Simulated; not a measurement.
**Na2WO4 (Fd-3m): H_i (bond centre, by O), q = −1**

How does the lattice of Na2WO4 (Fd-3m) respond to H_i (bond centre, by O) at charge −1, and which states lie at the filling edge? The model is a cell of 56 host atoms with 1 H put in.

Main program and level: unnamed code; plane-wave PAW DFT, PBEsol and r2SCAN; relaxation and single points of a defect supercell at fixed charge in a uniform background.

**1. Set-up**

The cell holds 57 atoms: 16 Na, 8 W, 32 O and 1 H. Cell: a = 9.109 Å, b = 9.109 Å, c = 9.109 Å, α = 90.0°, β = 90.0°, γ = 90.0°. It derives from Na2WO4 (space group Fd-3m). Nearest the centre at fractional (0.443, 0.443, 0.443): H57 at 0.00 Å, O53 at 0.89 Å, W24 at 0.90 Å, O52 at 2.25 Å, O47 at 2.25 Å, O42 at 2.25 Å, Na9 at 3.03 Å, Na1 at 3.03 Å. The cell carries charge −1.

The host's dielectric constants go in as inputs: 2.87 for the electrons alone, 6.09 with the ions, from a response run on this crystal (DFPT, PBEsol) at that run's own cell.

The cell's shortest repeat is 9.1 Å.

**2. Relaxing the atoms, PBEsol**

Random displacements of about 0.05 Å break the site symmetry at the start, so that the relaxation can reach a distorted minimum if there is one. Forces are taken at one point at (¼, ¼, ¼). The cell holds 1 electron more than the neutral one, with a uniform background that keeps it neutral on the whole.

File qm1.relax/input.yaml:

```yaml
crystal:
  lattice:
    - [9.1091061, 0.0, 0.0]
    - [0.0, 9.1091061, 0.0]
    - [0.0, 0.0, 9.1091061]
  atoms:
    - { symbol: Na, position: [0.125, 0.375, 0.375] }
    - { symbol: Na, position: [0.125, 0.875, 0.875] }
    - { symbol: Na, position: [0.625, 0.375, 0.875] }
    - { symbol: Na, position: [0.625, 0.875, 0.375] }
    - { symbol: Na, position: [0.375, 0.125, 0.375] }
    - { symbol: Na, position: [0.375, 0.625, 0.875] }
    - { symbol: Na, position: [0.875, 0.125, 0.875] }
    - { symbol: Na, position: [0.875, 0.625, 0.375] }
    - { symbol: Na, position: [0.375, 0.375, 0.125] }
    - { symbol: Na, position: [0.375, 0.875, 0.625] }
    - { symbol: Na, position: [0.875, 0.375, 0.625] }
    - { symbol: Na, position: [0.875, 0.875, 0.125] }
    - { symbol: Na, position: [0.125, 0.125, 0.125] }
    - { symbol: Na, position: [0.125, 0.625, 0.625] }
    - { symbol: Na, position: [0.625, 0.125, 0.625] }
    - { symbol: Na, position: [0.625, 0.625, 0.125] }
    - { symbol: W, position: [0.25, 0.25, 0.75] }
    - { symbol: W, position: [0.25, 0.75, 0.25] }
    - { symbol: W, position: [0.75, 0.25, 0.25] }
    - { symbol: W, position: [0.75, 0.75, 0.75] }
    - { symbol: W, position: [0.0, 0.0, 0.5] }
    - { symbol: W, position: [0.0, 0.5, 0.0] }
    - { symbol: W, position: [0.5, 0.0, 0.0] }
    - { symbol: W, position: [0.5, 0.5, 0.5] }
    - { symbol: O, position: [0.36328797, 0.13671203, 0.63671203] }
    - { symbol: O, position: [0.36328797, 0.63671203, 0.13671203] }
    - { symbol: O, position: [0.86328797, 0.13671203, 0.13671203] }
    - { symbol: O, position: [0.86328797, 0.63671203, 0.63671203] }
    - { symbol: O, position: [0.13671203, 0.36328797, 0.63671203] }
    - { symbol: O, position: [0.13671203, 0.86328797, 0.13671203] }
    - { symbol: O, position: [0.63671203, 0.36328797, 0.13671203] }
    - { symbol: O, position: [0.63671203, 0.86328797, 0.63671203] }
    - { symbol: O, position: [0.13671203, 0.13671203, 0.86328797] }
    - { symbol: O, position: [0.13671203, 0.63671203, 0.36328797] }
    - { symbol: O, position: [0.63671203, 0.13671203, 0.36328797] }
    - { symbol: O, position: [0.63671203, 0.63671203, 0.86328797] }
    - { symbol: O, position: [0.36328797, 0.36328797, 0.86328797] }
    - { symbol: O, position: [0.36328797, 0.86328797, 0.36328797] }
    - { symbol: O, position: [0.86328797, 0.36328797, 0.36328797] }
    - { symbol: O, position: [0.86328797, 0.86328797, 0.86328797] }
    - { symbol: O, position: [0.38671203, 0.11328797, 0.11328797] }
    - { symbol: O, position: [0.38671203, 0.61328797, 0.61328797] }
    - { symbol: O, position: [0.88671203, 0.11328797, 0.61328797] }
    - { symbol: O, position: [0.88671203, 0.61328797, 0.11328797] }
    - { symbol: O, position: [0.11328797, 0.38671203, 0.11328797] }
    - { symbol: O, position: [0.11328797, 0.88671203, 0.61328797] }
    - { symbol: O, position: [0.61328797, 0.38671203, 0.61328797] }
    - { symbol: O, position: [0.61328797, 0.88671203, 0.11328797] }
    - { symbol: O, position: [0.11328797, 0.11328797, 0.38671203] }
    - { symbol: O, position: [0.11328797, 0.61328797, 0.88671203] }
    - { symbol: O, position: [0.61328797, 0.11328797, 0.88671203] }
    - { symbol: O, position: [0.61328797, 0.61328797, 0.38671203] }
    - { symbol: O, position: [0.38671203, 0.38671203, 0.38671203] }
    - { symbol: O, position: [0.38671203, 0.88671203, 0.88671203] }
    - { symbol: O, position: [0.88671203, 0.38671203, 0.88671203] }
    - { symbol: O, position: [0.88671203, 0.88671203, 0.38671203] }
    - { symbol: H, position: [0.442943, 0.442943, 0.442943] }
  host:
    repeats: [1, 1, 1]
    atoms:
      - { symbol: Na, position: [0.125, 0.375, 0.375] }
      - { symbol: Na, position: [0.125, 0.875, 0.875] }
      # ... 54 more atoms of the perfect host
total_charge: -1
basis:
  ecutwfc: 420
  xc_grid: 2
hamiltonian:
  xc: pbesol
kpoints:
  mp_grid: { grid: [1, 1, 1], shift: [0.25, 0.25, 0.25] }
scf:
  occupations: { method: fixed }
  max_iter: 100
output:
  forces: true
  charged_corrections:
    epsilon: 2.87
    static_epsilon: 6.09
    defect_position: [0.442943, 0.442943, 0.442943]
relax:
  f_tol: 0.02
  max_steps: 80
  random_displacement: { amplitude: 0.05, seed: 2721 }
checkpoint:
  write: "../qm1.relax.run"
  compress: false
  write_wavefunctions: true
  write_every: 100000
```

Started as:

```console
dft run input.yaml --threads 4 --pin off --max-ram 7536MiB --backend cpu --events-out ev --progress --plain --runs-dir out
```

Numbers of over 12 decimals in the logs are rounded to 6 here.

What it wrote:

```text
[... repeated set-up lines and file paths are left out, and long positions are rounded to six places ...]
Engine: dft, aarch64-unknown-linux-gnu
Pseudopotentials: kind: paw
Pseudopotential: Na, paw, valence charge 9, recommended cutoff 420 eV (normal), Na.paw
Pseudopotential: W, paw, valence charge 14, recommended cutoff 420 eV (normal), W.paw
Pseudopotential: O, paw, valence charge 6, recommended cutoff 420 eV (normal), O.paw
Pseudopotential: H, paw, valence charge 1, recommended cutoff 420 eV (normal), H.paw
Functional definition: PBEsol
  exchange = pbesol_x
  correlation = pbesol_c
Crystal: 57 atoms, lattice volume = 755.835 Å³
Basis set: ecut = 420 eV, 14771 PW (Γ), exchange–correlation on 128×128×128 points (8 copies of the dense FFT grid, shifted against one another)
Bands: 282, of which v1, the nominal top of the filled ones, is band 225 counted from 1 (224 counted from 0)
Symmetry: 1 space group operations
k-points: 1
Non-local potential: Na, projectors of the file, l = 0: 3, l = 1: 2, l = 2: 1
Non-local potential: W, projectors of the file, l = 0: 3, l = 1: 2, l = 2: 2, l = 3: 1
Non-local potential: O, projectors of the file, l = 0: 2, l = 1: 2, l = 2: 1
Non-local potential: H, projectors of the file, l = 0: 2, l = 1: 1
PAW form: soft (Blöchl's): semilocal exchange-correlation on the pseudo side does not see the compensation charge
PAW frozen core: Na, regenerated for the run's functional, and the local potential with it (the file was generated under x = pbe(κ = 0.804, μ = 0.219515), c = pbe(β = 0.066725))
PAW frozen core: W, regenerated for the run's functional, and the local potential with it (the file was generated under x = pbe(κ = 0.804, μ = 0.219515), c = pbe(β = 0.066725))
PAW frozen core: O, regenerated for the run's functional, and the local potential with it (the file was generated under x = pbe(κ = 0.804, μ = 0.219515), c = pbe(β = 0.066725))
PAW one-centre angular grid: Na, 110 points (default); XC on 64 Gauss nodes
PAW one-centre angular grid: W, 590 points (default); XC on 64 Gauss nodes
PAW one-centre angular grid: O, 110 points (default); XC on 64 Gauss nodes
PAW one-centre angular grid: H, 110 points (default); XC on 64 Gauss nodes
Initial density: superposition of atomic densities (neutral atoms scaled as one to the charged cell's electrons: chi_scale 0, normalization atom), corrected by the library's trained network
Initial wavefunctions: pseudopotential atomic-orbital guess
Functional: x = pbesol(κ = 0.804, μ = 0.123457), c = pbesol(β = 0.046)
SCF iter   1: F=—  HF=-123635.328402 eV  |F-HF|=—  |Δ(HF+E_count)|=         —  Δρ=3.49e-2  dr2=1.09e1  ethr=1.77e-3  ⟨swp⟩=5.0  Hψ=1023  notcnv=0  defer=54
preconditioner: auto → Resta (q_TF=auto, 2.502 Å⁻¹)  ε∞=3.5  [insulator: Δε(μ)=0.191 eV  Ē_g=16.200 eV  n_scr=202 (ndim 8)  ℏωp=25.4 eV  f_vac=0.052  ε∞_Penn≈3.5]
SCF iter   2: F=—  HF=-123635.143219 eV  |F-HF|=—  |Δ(HF+E_count)|=   1.85e-1  Δρ=2.74e-2  dr2=1.53e1  ethr=1.77e-3  ⟨swp⟩=3.0  Hψ=530  notcnv=0  defer=46
SCF iter   3: F=—  HF=-123633.694585 eV  |F-HF|=—  |Δ(HF+E_count)|=    1.45e0  Δρ=1.12e-2  dr2=9.90e-1  ethr=1.77e-3  ⟨swp⟩=2.0  Hψ=410  notcnv=0  defer=46
SCF iter   4: F=—  HF=-123633.556783 eV  |F-HF|=—  |Δ(HF+E_count)|=   1.38e-1  Δρ=7.15e-3  dr2=4.28e-1  ethr=2.20e-4  ⟨swp⟩=2.0  Hψ=371  notcnv=0  defer=55
SCF iter   5: F=—  HF=-123633.609378 eV  |F-HF|=—  |Δ(HF+E_count)|=   5.26e-2  Δρ=1.12e-2  dr2=1.64e0  ethr=9.51e-5  ⟨swp⟩=4.0  Hψ=750  notcnv=0  defer=55  recentre
SCF iter   6: F=—  HF=-123633.521830 eV  |F-HF|=—  |Δ(HF+E_count)|=   8.75e-2  Δρ=1.04e-2  dr2=1.87e0  ethr=9.51e-5  ⟨swp⟩=3.0  Hψ=335  notcnv=0  defer=55
SCF iter   7: F=—  HF=-123633.509678 eV  |F-HF|=—  |Δ(HF+E_count)|=   1.22e-2  Δρ=4.50e-3  dr2=2.75e-1  ethr=9.51e-5  ⟨swp⟩=2.0  Hψ=302  notcnv=0  defer=55
SCF iter   8: F=—  HF=-123633.499845 eV  |F-HF|=—  |Δ(HF+E_count)|=   9.83e-3  Δρ=2.81e-3  dr2=1.17e-1  ethr=6.12e-5  ⟨swp⟩=2.0  Hψ=241  notcnv=0  defer=48
SCF iter   9: F=—  HF=-123633.495479 eV  |F-HF|=—  |Δ(HF+E_count)|=   4.37e-3  Δρ=1.62e-3  dr2=2.48e-2  ethr=2.61e-5  ⟨swp⟩=2.0  Hψ=243  notcnv=0  defer=44
SCF iter  10: F=—  HF=-123633.494004 eV  |F-HF|=—  |Δ(HF+E_count)|=   1.47e-3  Δρ=1.04e-3  dr2=1.62e-2  ethr=5.52e-6  ⟨swp⟩=2.0  Hψ=244  notcnv=0  defer=47
SCF iter  11: F=—  HF=-123633.493431 eV  |F-HF|=—  |Δ(HF+E_count)|=   5.74e-4  Δρ=4.93e-4  dr2=4.09e-3  ethr=3.60e-6  ⟨swp⟩=2.0  Hψ=241  notcnv=0  defer=42
SCF iter  12: F=—  HF=-123633.500744 eV  |F-HF|=—  |Δ(HF+E_count)|=   7.31e-3  Δρ=2.46e-4  dr2=6.30e-4  ethr=9.09e-7  ⟨swp⟩=1.0  Hψ=282  notcnv=0  defer=42
SCF iter  13: F=—  HF=-123633.500744 eV  |F-HF|=—  |Δ(HF+E_count)|=   5.82e-7  Δρ=1.51e-4  dr2=2.44e-4  ethr=1.40e-7  ⟨swp⟩=2.0  Hψ=241  notcnv=0  defer=42
SCF iter  14: F=—  HF=-123633.500741 eV  |F-HF|=—  |Δ(HF+E_count)|=   3.00e-6  Δρ=4.74e-5  dr2=2.55e-5  ethr=5.43e-8  ⟨swp⟩=2.0  Hψ=241  notcnv=0  defer=42
SCF iter  15: F=-123633.500740 eV  HF=-123633.500742 eV  |F-HF|=1.77e-6  |Δ(HF+E_count)|=   1.36e-6  Δρ=2.11e-5  dr2=5.82e-6  ethr=2.22e-9  ⟨swp⟩=4.0  Hψ=737  notcnv=0
SCF 1 converged in 15 iterations: F = -123633.500740 eV  dr2 = 5.82e-6
  greatest PAW one-centre occupation: 1.000 electrons in one spin orbital (limit 2), on the W atom at site 18 (counted from 0), in its partial waves of l = 0
relax step   1: F+E_penalty+E_count = -123633.50074040 eV  Δ(F+E_penalty+E_count) = +0.000e0 eV  max|allowed force component| = 5.864e1 eV/Å  Δτ_max = 0.0000 Å  (15 SCF iters, dr2 threshold 1.00e-5 eV, accepted)
[... the SCF cycles and remarks between the steps are left out from here to the last step ...]
relax step   2: F+E_penalty+E_count = -123650.71505740 eV  Δ(F+E_penalty+E_count) = -1.721e1 eV  max|allowed force component| = 1.312e1 eV/Å  Δτ_max = 0.1948 Å  (13 SCF iters, dr2 threshold 1.00e-4 eV, accepted)
relax step   3: F+E_penalty+E_count = -123655.40890821 eV  Δ(F+E_penalty+E_count) = -4.694e0 eV  max|allowed force component| = 6.976e0 eV/Å  Δτ_max = 0.1945 Å  (7 SCF iters, dr2 threshold 1.00e-4 eV, accepted)
relax step   4: F+E_penalty+E_count = -123657.49430810 eV  Δ(F+E_penalty+E_count) = -2.085e0 eV  max|allowed force component| = 2.612e0 eV/Å  Δτ_max = 0.1954 Å  (7 SCF iters, dr2 threshold 1.00e-4 eV, accepted)
relax step   5: F+E_penalty+E_count = -123658.27531876 eV  Δ(F+E_penalty+E_count) = -7.810e-1 eV  max|allowed force component| = 1.059e0 eV/Å  Δτ_max = 0.2000 Å  (7 SCF iters, dr2 threshold 1.00e-4 eV, accepted)
relax step   6: F+E_penalty+E_count = -123658.42871576 eV  Δ(F+E_penalty+E_count) = -1.534e-1 eV  max|allowed force component| = 1.037e0 eV/Å  Δτ_max = 0.1665 Å  (7 SCF iters, dr2 threshold 1.00e-4 eV, accepted)
relax step   7: F+E_penalty+E_count = -123658.48642570 eV  Δ(F+E_penalty+E_count) = -5.771e-2 eV  max|allowed force component| = 6.836e-1 eV/Å  Δτ_max = 0.0444 Å  (5 SCF iters, dr2 threshold 1.00e-4 eV, accepted)
relax step   8: F+E_penalty+E_count = -123658.48905091 eV  Δ(F+E_penalty+E_count) = -2.625e-3 eV  max|allowed force component| = 4.553e-1 eV/Å  Δτ_max = 0.0798 Å  (6 SCF iters, dr2 threshold 1.00e-4 eV, accepted)
relax step   9: F+E_penalty+E_count = -123658.51997885 eV  Δ(F+E_penalty+E_count) = -3.093e-2 eV  max|allowed force component| = 5.035e-2 eV/Å  Δτ_max = 0.0623 Å  (5 SCF iters, dr2 threshold 9.02e-5 eV, accepted)
relax step  10: F+E_penalty+E_count = -123658.51998488 eV  Δ(F+E_penalty+E_count) = -6.025e-6 eV  max|allowed force component| = 5.033e-2 eV/Å  Δτ_max = 0.0000 Å  (5 SCF iters, accepted)
SCF iter   1: F=—  HF=-123658.514635 eV  |F-HF|=—  |Δ(HF+E_count)|=         —  Δρ=9.68e-4  dr2=3.30e-3  ethr=1.00e-5  ⟨swp⟩=5.0  Hψ=498  notcnv=0  defer=55
SCF iter   2: F=—  HF=-123658.514159 eV  |F-HF|=—  |Δ(HF+E_count)|=   4.76e-4  Δρ=5.27e-4  dr2=9.45e-4  ethr=7.33e-7  ⟨swp⟩=2.0  Hψ=332  notcnv=0  defer=55
SCF iter   3: F=—  HF=-123658.514034 eV  |F-HF|=—  |Δ(HF+E_count)|=   1.25e-4  Δρ=2.81e-4  dr2=5.32e-4  ethr=2.10e-7  ⟨swp⟩=2.0  Hψ=361  notcnv=0  defer=50
SCF iter   4: F=—  HF=-123658.513941 eV  |F-HF|=—  |Δ(HF+E_count)|=   9.32e-5  Δρ=3.55e-5  dr2=7.79e-6  ethr=1.18e-7  ⟨swp⟩=2.0  Hψ=328  notcnv=0  defer=50
SCF iter   5: F=—  HF=-123658.521268 eV  |F-HF|=—  |Δ(HF+E_count)|=   7.33e-3  Δρ=3.51e-5  dr2=7.86e-6  ethr=1.73e-9  ⟨swp⟩=3.0  Hψ=483  notcnv=0  defer=50
SCF iter   6: F=—  HF=-123658.521268 eV  |F-HF|=—  |Δ(HF+E_count)|=   1.76e-7  Δρ=1.27e-5  dr2=1.11e-6  ethr=1.73e-9  ⟨swp⟩=2.0  Hψ=357  notcnv=0  defer=50
SCF iter   7: F=—  HF=-123658.521269 eV  |F-HF|=—  |Δ(HF+E_count)|=   6.91e-7  Δρ=6.67e-6  dr2=3.48e-7  ethr=2.48e-10  ⟨swp⟩=2.0  Hψ=409  notcnv=0  defer=50
SCF iter   8: F=-123658.521268 eV  HF=-123658.521269 eV  |F-HF|=5.84e-8  |Δ(HF+E_count)|=   4.12e-8  Δρ=3.19e-6  dr2=7.28e-8  ethr=2.22e-11  ⟨swp⟩=3.0  Hψ=1007  notcnv=0
SCF 11 converged in 8 iterations: F = -123658.521268 eV  dr2 = 7.28e-8
relax step  11: F+E_penalty+E_count = -123658.52126848 eV  Δ(F+E_penalty+E_count) = -1.284e-3 eV  max|allowed force component| = 5.694e-3 eV/Å  Δτ_max = 0.0331 Å  (8 SCF iters, accepted)
NSCF: frozen V_eff on 1 k-points
the band table was solved once a step of the walk had ended and its energy, with any forces and stress, was formed, with the checks that follow a solve (1121 applications of the Hamiltonian). They found nothing against the state; [...]
SCF converged after 8 iterations
Free energy (F): -123658.521268 eV
Harris-Foulkes:  -123658.521269 eV  (|F-HF|=5.84e-8)
Internal energy: -123658.521268 eV  (E = F + TS)
E sigma→0 (E₀):  -123658.521268 eV
Fermi energy:    6.802634 eV
--- Per-component energies (eV) ---
  E_band       = -5784.782590
  E_kinetic    = 11125.731126
  E_local      = -40316.777658  (includes V_loc(G=0)·N_el)
  E_nonlocal   = 3428.545452
  E_hartree    = 14222.051827
  E_xc         = -5069.105671
  E_vxc        = -5694.497678  (∫ρ·V_xc dr)
  E_paw        = -76413.652879  (= ΣΔE_a)
  E_vpaw       = -2771.965633  (= ΣTr[D̂ρ^β])
  E_aug_tail   = 0.077627  (compensation charges beyond the density's cutoff)
  E_ewald      = -30639.169744
  E_core_change = 3.778651  (= ΣΔE_core)
  E_smearing   = -0.000000  (= −TS)
  E_closure    = -0.000000  (closes the sum)
  E_deformation_potential = -14.278557  (in the stress; not in F)
  Σ components = -123658.521268   (vs F -123658.521268, Δ=0.00e0)
--- Forces (eV/Å), atoms counted from 1 ---
  atom   1  Na     0.00278874     0.00047469     0.00174630
  atom   2  Na    -0.00080192     0.00053749    -0.00111808
  [... 2 atoms left out ...]
  atom   5  Na     0.00100798     0.00313062     0.00090049
  [... 3 atoms left out ...]
  atom   9  Na     0.00045783    -0.00039439     0.00136647
  [... 14 atoms left out ...]
  atom  24  W     -0.00036729     0.00036735    -0.00028536
  [... 4 atoms left out ...]
  atom  29  O      0.00057169     0.00262551    -0.00159607
  [... 12 atoms left out ...]
  atom  42  O      0.00569430    -0.00517847    -0.00494083
  [... 4 atoms left out ...]
  atom  47  O     -0.00497519     0.00381774    -0.00531210
  [... 4 atoms left out ...]
  atom  52  O     -0.00497710    -0.00518133     0.00378224
  atom  53  O     -0.00246232    -0.00307076    -0.00381590
  [... 3 atoms left out ...]
  atom  57  H     -0.00483672    -0.00123421    -0.00203649
  max |Σ_I F_I| component: 5.31e-5 eV/Å
--- Charged-cell corrections in eV (Makov–Payne, q = -1.000 e, ε = 6.090) ---
  F (periodic)     = -123658.521268  (uncorrected; the corrections below are reported, never added to it)
  E_corr1          = +0.368242  (monopole, q²α_M/2εL)
  F Makov-Payne    = -123658.153026  (F + E_corr1; no measured alignment; for a localised charge, not one spread in a band: unchecked)
  no potential alignment in this run, which stands beside a crystal: run the host's input off dft write-host-input, and read the two finished runs by dft place-levels (neither reads a slab, a wire or a sheet, whose cell leaves a vacuum)
--- Band table (eV) ---
  k-point 0: bands = ["-68.5850", "-68.5845", "-68.5839", "-68.5565", [... 274 left out ...] "14.7635", "14.7638", "14.8283", "14.8353"]
--- Relaxed structure (11 steps of the walk, 11 accepted, 0 SCFs on fresh bases) ---
  F+E_penalty+E_count = -123658.52126848 eV   max|allowed force component| = 5.694e-3 eV/Å
  atoms:
    - { symbol: Na, position: [0.117083, 0.371829, 0.371582] }
    - { symbol: Na, position: [0.121889, 0.873463, 0.873339] }
    [... 2 atoms left out ...]
    - { symbol: Na, position: [0.371683, 0.116979, 0.371551] }
    [... 3 atoms left out ...]
    - { symbol: Na, position: [0.371751, 0.371816, 0.116959] }
    [... 14 atoms left out ...]
    - { symbol: W, position: [0.554191, 0.554191, 0.554045] }
    [... 4 atoms left out ...]
    - { symbol: O, position: [0.135940, 0.363574, 0.637637] }
    [... 12 atoms left out ...]
    - { symbol: O, position: [0.388677, 0.627813, 0.627664] }
    [... 4 atoms left out ...]
    - { symbol: O, position: [0.627842, 0.388709, 0.627698] }
    [... 4 atoms left out ...]
    - { symbol: O, position: [0.627839, 0.627838, 0.388560] }
    - { symbol: O, position: [0.347457, 0.347427, 0.347373] }
    [... 3 atoms left out ...]
    - { symbol: H, position: [0.409849, 0.408937, 0.409100] }
```

It took 91 s on 4 threads of Arm Neoverse V2, shared host; peak memory 1.5 GiB.

Step by step:

```csv
step,energy less that of the first step (eV),largest force component (eV/Å)
1,0.0000,58.6399
2,-17.2143,13.1186
3,-21.9082,6.9755
4,-23.9936,2.6120
5,-24.7746,1.0589
6,-24.9280,1.0365
7,-24.9857,0.6836
8,-24.9883,0.4553
9,-25.0192,0.0504
10,-25.0192,0.0503
11,-25.0205,0.0057
```

The atoms that moved most (Å, from the sites as typed, ahead of the random displacement):

```csv
atom,dx,dy,dz,length
W24,0.493,0.493,0.493,0.854
O53,-0.358,-0.358,-0.357,0.620
H57,-0.302,-0.310,-0.307,0.531
O47,0.132,0.018,0.132,0.188
O52,0.132,0.132,0.018,0.188
O42,0.017,0.132,0.132,0.187
O28,0.111,0.020,0.020,0.114
O32,0.021,0.110,0.020,0.114
```

The largest force component ends at 0.0057 eV/Å, within the tolerance of 0.02 eV/Å. The energy fell by 25.02 eV, counted from the randomly displaced start.

Neighbours of H57 at the end:

```csv
atom,distance (Å)
O53,0.976
W24,2.285
Na5,2.704
Na9,2.705
Na1,2.710
O47,2.818
O52,2.820
O42,2.824
```

(Part 1 of 3 ends here.)

[Logs are printed without paths, hosts, clocks, repeated set-up lines and the standing remarks that a program may print on its own settings, such as how far it seeks lower states.]

[Hosts, paths, dates, database ids (printed as entryN), source tags and the programs' standing remarks are cut or masked in the printed files.]

[A defect's name tells the site on which it was built; relaxed atoms can leave that site.]

[For some hosts the program warned that the k-mesh of the response run may be too coarse for force constants and the static dielectric constant; such warnings are not shown here.]
